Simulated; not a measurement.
# Starting-point dependence of the GW gap of H6PbCBr3N (Pm), part 2 of 2

How much of the starting functional survives in the G0W0 gap of H6PbCBr3N (Pm)?

G0W0 on several functionals, plane waves, PAW. Known limits of the many-body steps: not at the basis limit; no spin-orbit coupling; coarse k mesh.

So far. Step 2 (G0W0 on r2SCAN): The gap on the mesh goes from 2.42 eV to 3.37 eV, a correction of +0.95 eV. Between the two edge states, bare exchange in place of the xc potential would open the gap by 5.96 eV, and correlation takes back 5.01 eV.

In doubt: masses and optical values from hybrid runs of this build are listed as unsure (steps 3, 4), which bears on the screening that GW takes from such a start.

## 3. G0W0 on HSE06

One-shot GW remembers its start. Another functional's orbitals and levels show by how much.

This step: G0W0 on HSE06, plane waves, PAW.

input.yaml

```yaml
crystal:
  lattice:
    - [6.038531, 0.0, 0.0]
    - [0.0, 6.05968, 0.0]
    - [-0.007679, 0.0, 6.128174]
  atoms:
    - { symbol: H, position: [0.218258, 0.862101, 0.96819] }
    - { symbol: H, position: [0.177786, 0.0, 0.198636] }
    - { symbol: H, position: [0.825095, 0.851944, 0.061619] }
    - { symbol: H, position: [0.869341, 0.0, 0.811715] }
    - { symbol: H, position: [0.825095, 0.148056, 0.061619] }
    - { symbol: H, position: [0.218258, 0.137899, 0.96819] }
    - { symbol: Pb, position: [0.475266, 0.5, 0.477994] }
    - { symbol: C, position: [0.897311, 0.0, 0.98852] }
    - { symbol: Br, position: [0.430028, 0.5, 0.972748] }
    - { symbol: Br, position: [0.434852, 0.0, 0.512708] }
    - { symbol: Br, position: [0.966538, 0.5, 0.440736] }
    - { symbol: "N", position: [0.140606, 0.0, 0.032465] }
kpoints:
  mp_grid: { grid: [2, 2, 2] }
hamiltonian:
  xc: hse06
scf:
  occupations: { method: fixed }
gw:
  n_empty_bands: 434
  ecut_chi: 90
  qp_bands: [v4, c4]
  qp_kpoints: band_edges
  screening: { model: contour_deformation }
```

Launch:

```console
$ dft run input.yaml --threads 3 --pin off --max-ram 92160MiB --backend cuda --events-out ev --progress --plain --runs-dir out --devices 1 --max-vram 13GiB  # rebuilt from the run's record
```

Numbers of over 12 decimals in the logs are rounded to 6 here.

The program printed:

```text
GPUs: using 1 of 1 available (devices: 1).
[...]
davidson cushion auto → on  (no smearing: the cushion is to keep the highest requested band from converging to the state above it; pin scf.eigensolver.cushion to override)
[...]
GPU FFT provider: cuFFT
GPU libraries: cuBLAS 13.8.2, cuFFT 12.4.0, cuSOLVER 12.3.4
Crystal: 12 atoms, lattice volume = 224.239 Å³
Basis set: ecut = 420 eV, 4385 PW (Γ)
Bands: 37, of which v1, the nominal top of the filled ones, is band 25 counted from 1 (24 counted from 0)
Symmetry: 2 space group operations
[...]
k-points: 8
[...]
GPU buffer pool allocated for 91125 grid points (all kernels)
[...]
SCF iter   1: F=—  HF=-20991.937470 eV  |F-HF|=—  |Δ(HF+E_count)|=         —  Δρ=3.27e-3  dr2=3.58e-2  ethr=1.77e-3  ⟨swp⟩=9.9  Hψ=1558  notcnv=0
[...]
SCF iter   4: F=-20991.929240 eV  HF=-20991.929255 eV  |F-HF|=1.51e-5  |Δ(HF+E_count)|=   9.96e-5  Δρ=1.42e-4  dr2=3.99e-5  ethr=1.10e-6  ⟨swp⟩=4.0  Hψ=813  notcnv=0
SCF 1 stopped early in 4 iterations: F = -20991.929240 eV  dr2 = 3.99e-5
[...]
GPU FFT provider: cuFFT
GPU libraries: cuBLAS 13.8.2, cuFFT 12.4.0, cuSOLVER 12.3.4
[...]
GPU buffer pool allocated for 91125 grid points (all kernels)
[...]
Frozen-core exchange: fock
[...]
Internal energy: -21001.478175 eV  (E = F + TS)
E sigma→0 (E₀):  -21001.478175 eV
Fermi energy:    1.084119 eV
[...]
--- Band table (eV; the first three rows and the last of 8) ---
  k-point 0: bands = [... 21 lower, -0.6837, -0.5612, -0.2512, -0.2297, 6.0494, 7.1839, 7.2741, 7.7437, ... 4 higher]
  k-point 1: bands = [... 21 lower, -0.5557, -0.5172, -0.2607, -0.0967, 4.6283, 7.1215, 7.2505, 7.5030, ... 4 higher]
  k-point 2: bands = [... 21 lower, -0.5584, -0.4645, -0.2558, -0.0856, 4.7174, 6.8852, 7.4512, 7.5212, ... 4 higher]
  k-point 7: bands = [... 21 lower, -0.4671, -0.0215, -0.0213, 1.0841, 3.8654, 3.8833, 4.0987, 7.3182, ... 4 higher]
  guard bands above this table: 4 of the run's 37 bands. The solve was not asked for them (output.publish_guard_bands: true or output.eigenvalues: true publishes all)
[...]
0    22     -0.6837   -19.0531     2.5388   -15.9469  0.7650    -1.2583    -1.2511  root
     0    23     -0.5612   -19.0999     2.4971   -16.0572  0.7648    -1.1134    -1.1068  root
     0    24     -0.2512   -19.0635     2.5346   -15.9723  0.7616    -0.8150    -0.8078  root
     0    25     -0.2297   -19.0665     2.5299   -15.9861  0.7612    -0.7873    -0.7802  root
     0    26      6.0494    -3.9431    -3.2576    -7.3870  0.8267     6.2362     6.2357  root
     0    27      7.1839    -7.9095    -3.6965   -11.9367  0.7767     7.5162     7.5146  root
     0    28      7.2741    -7.3756    -3.6891   -11.3905  0.7820     7.6016     7.5998  root
     0    29      7.7437    -3.3916    -3.2651    -6.8063  0.8223     7.8937     7.8933  root
[...]
7    26      3.8654    -7.3470    -3.3336   -11.0310  0.8035     4.2179     4.2158  root
     7    27      3.8833    -7.3193    -3.3413   -11.0183  0.8041     4.2430     4.2409  root
     7    28      4.0987    -7.5222    -3.3282   -11.2158  0.8038     4.4663     4.4641  root
     7    29      7.3182    -3.8227    -3.4141    -7.5359  0.8228     7.6187     7.6173  root
[key lines of the parts left out:]
Free energy (F): -21001.478175 eV
```

Elapsed: 33 s, on 1 × NVIDIA H100 80GB HBM3 (shared by 6 runs) with 3 threads of AMD EPYC 7R13 (Zen 3), shared host; peak memory 1.8 GiB; 48 s of CPU time.

This step gave:

| Property | Result |
| --- | --- |
| bands summed | 459 |
| RPA ε∞ on this mesh (eigenvalues) | 4.385, 4.616, 5.117 |
| plane waves in the screening matrix | 457 |
| q-points in the mesh | 8 |
| G0W0 gap on the mesh | 3.564 eV |
| k of the valence top | -0.5, -0.5, -0.5 |
| k of the conduction bottom | -0.5, -0.5, -0.5 |
| starting gap on the mesh | 2.781 eV |
| Z at the valence top | 0.7872 |
| Z at the conduction bottom | 0.8035 |
| least direct G0W0 gap on the computed points | 3.564 eV |

Against the run with 2×2×2 mesh, 434 empty bands, screening to 90 eV on r2SCAN, the gap moves by +0.19 eV, while the start moved by +0.36 eV.

## 4. G0W0 on PBE0

This step: G0W0 on PBE0, plane waves, PAW.

input.yaml: that of step 3 with these lines changed.

```diff
@@ -21,3 +21,3 @@
 hamiltonian:
-  xc: hse06
+  xc: pbe0
 scf:
```

The program printed:

```text
GPUs: using 1 of 1 available (devices: 1).
[...]
GPU FFT provider: cuFFT
GPU libraries: cuBLAS 13.8.2, cuFFT 12.4.0, cuSOLVER 12.3.4
Crystal: 12 atoms, lattice volume = 224.239 Å³
Basis set: ecut = 420 eV, 4385 PW (Γ)
Bands: 37, of which v1, the nominal top of the filled ones, is band 25 counted from 1 (24 counted from 0)
Symmetry: 2 space group operations
[...]
k-points: 8
[...]
0    28      7.6314    -7.3028    -3.5233   -10.9457  0.8015     7.7514     7.7510  root
     0    29      8.0993    -3.3507    -3.1267    -6.4007  0.8387     8.0227     8.0226  root
[...]
7    26      4.1976    -7.3318    -3.2054   -10.6774  0.8207     4.3380     4.3377  root
     7    27      4.2161    -7.3057    -3.2126   -10.6649  0.8212     4.3630     4.3627  root
     7    28      4.4328    -7.5014    -3.2005   -10.8551  0.8210     4.5863     4.5860  root
     7    29      7.6806    -3.8088    -3.2756    -7.1567  0.8385     7.7529     7.7528  root
[key lines of the parts left out:]
Free energy (F): -20998.316958 eV
Fermi energy:    0.721031 eV
```

Elapsed: 49 s, on 1 × NVIDIA H100 80GB HBM3 (shared by 6 runs) with 3 threads; peak memory 1.9 GiB; 61 s of CPU time.

Numbers from this step:

```yaml
bands_summed: 459
rpa_eps_infinity_on_this_mesh_eigenvalues: 3.870, 4.046, 4.430
plane_waves_in_the_screening_matrix: 457
g0w0_gap_on_the_mesh: 3.821 eV
k_of_the_valence_top: -0.5, -0.5, -0.5
k_of_the_conduction_bottom: -0.5, -0.5, -0.5
starting_gap_on_the_mesh: 3.477 eV
least_direct_g0w0_gap_on_the_computed_points: 3.821 eV
```

Against the run with 2×2×2 mesh, 434 empty bands, screening to 90 eV on HSE06, the gap moves by +0.26 eV, while the start moved by +0.70 eV.

## 5. The starts together

All on the 2×2×2 mesh with 434 empty bands and screening to 90 eV. Times are wall times on 1 × NVIDIA H100 80GB HBM3 (shared by 6 runs) with 3 threads of AMD EPYC 7R13 (Zen 3), shared host, good to a factor of about two.

| start | starting gap (eV) | shift (eV) | G0W0 gap (eV) | RPA ε∞ (harmonic mean) | Z (valence, conduction) | time |
| --- | --- | --- | --- | --- | --- | --- |
| r2SCAN | 2.42 | +0.95 | 3.37 | 5.35 | 0.77, 0.79 | 11 s |
| HSE06 | 2.78 | +0.78 | 3.56 | 4.69 | 0.79, 0.80 | 33 s |
| PBE0 | 3.48 | +0.34 | 3.82 | 4.10 | 0.81, 0.82 | 49 s |

How the two edges are built up, in eV (the quasiparticle level is the starting level plus Σx plus Σc less Vxc):

| run | edge | start | Σx | Σc | Vxc | Z | QP |
| --- | --- | --- | --- | --- | --- | --- | --- |
| r2SCAN | valence top | 1.32 | -19.54 | 1.59 | -17.40 | 0.77 | 0.77 |
| r2SCAN | conduction bottom | 3.74 | -7.50 | -3.42 | -11.33 | 0.79 | 4.14 |
| HSE06 | valence top | 1.08 | -19.44 | 1.44 | -17.57 | 0.79 | 0.65 |
| HSE06 | conduction bottom | 3.87 | -7.35 | -3.33 | -11.03 | 0.80 | 4.22 |
| PBE0 | valence top | 0.72 | -19.44 | 1.32 | -17.92 | 0.81 | 0.52 |
| PBE0 | conduction bottom | 4.20 | -7.33 | -3.21 | -10.68 | 0.82 | 4.34 |

For a hybrid start, Vxc holds its share of exact exchange.

## 6. Outcome

* G0W0@r2SCAN: 3.37 eV (start 2.42 eV)
* G0W0@HSE06: 3.56 eV (start 2.78 eV)
* G0W0@PBE0: 3.82 eV (start 3.48 eV)
* known limits: not at the basis limit; no spin-orbit coupling; coarse k mesh

**Reading.** The starting gaps span 1.06 eV and the G0W0 gaps 0.45 eV. Between r2SCAN and PBE0, 0.45 eV of the 1.06 eV survives, 42 %. PBE0 screens less than r2SCAN (ε∞ 4.10 against 5.35). Of the 0.45 eV by which its G0W0 gap is higher, the correlation part gives +0.49 eV, and exchange with the one-particle terms, which follow the orbitals, −0.04 eV. The smallest correction, +0.34 eV, is on PBE0, the start nearest to reproducing itself. Bands and cutoff are finite, so the gap is not at the basis limit. The miss can reach some tenths of an eV and take either sign; the mesh is an error of its own. The 2×2×2 mesh is coarse for this cell (its supercell is 12 Å along the shortest edge). The RPA ε∞ on it, from the r2SCAN start, is 4.97, 5.27 and 5.90; such meshes misread the long-range screening, most where the gap is narrow. The program warns that the mesh is coarse for exact exchange, which bears on the hybrid start's gap. Where an edge is built on 6p states of lead, bismuth or thallium, scalar-relativistic gaps usually stand too wide, by a few tenths to over one eV. The many-body steps are scalar-relativistic: spin-orbit coupling is not in them.

[Paths, hosts, dates, memory and timing lines, banners, echoed tables and standing remarks are left out of the program output.]

[Logs are printed without paths, hosts, clocks, repeated set-up lines and the standing remarks that a program may print on its own settings, such as how far it seeks lower states.]

[Runs of the session that timed out or met a known fault of the program may be left out.]

[Cells called generated may have been cut or substituted from an entry of the Crystallography Open Database or the Materials Project.]

[Hosts, paths, dates, database ids (printed as entryN), source tags and the programs' standing remarks are cut or masked in the printed files.]
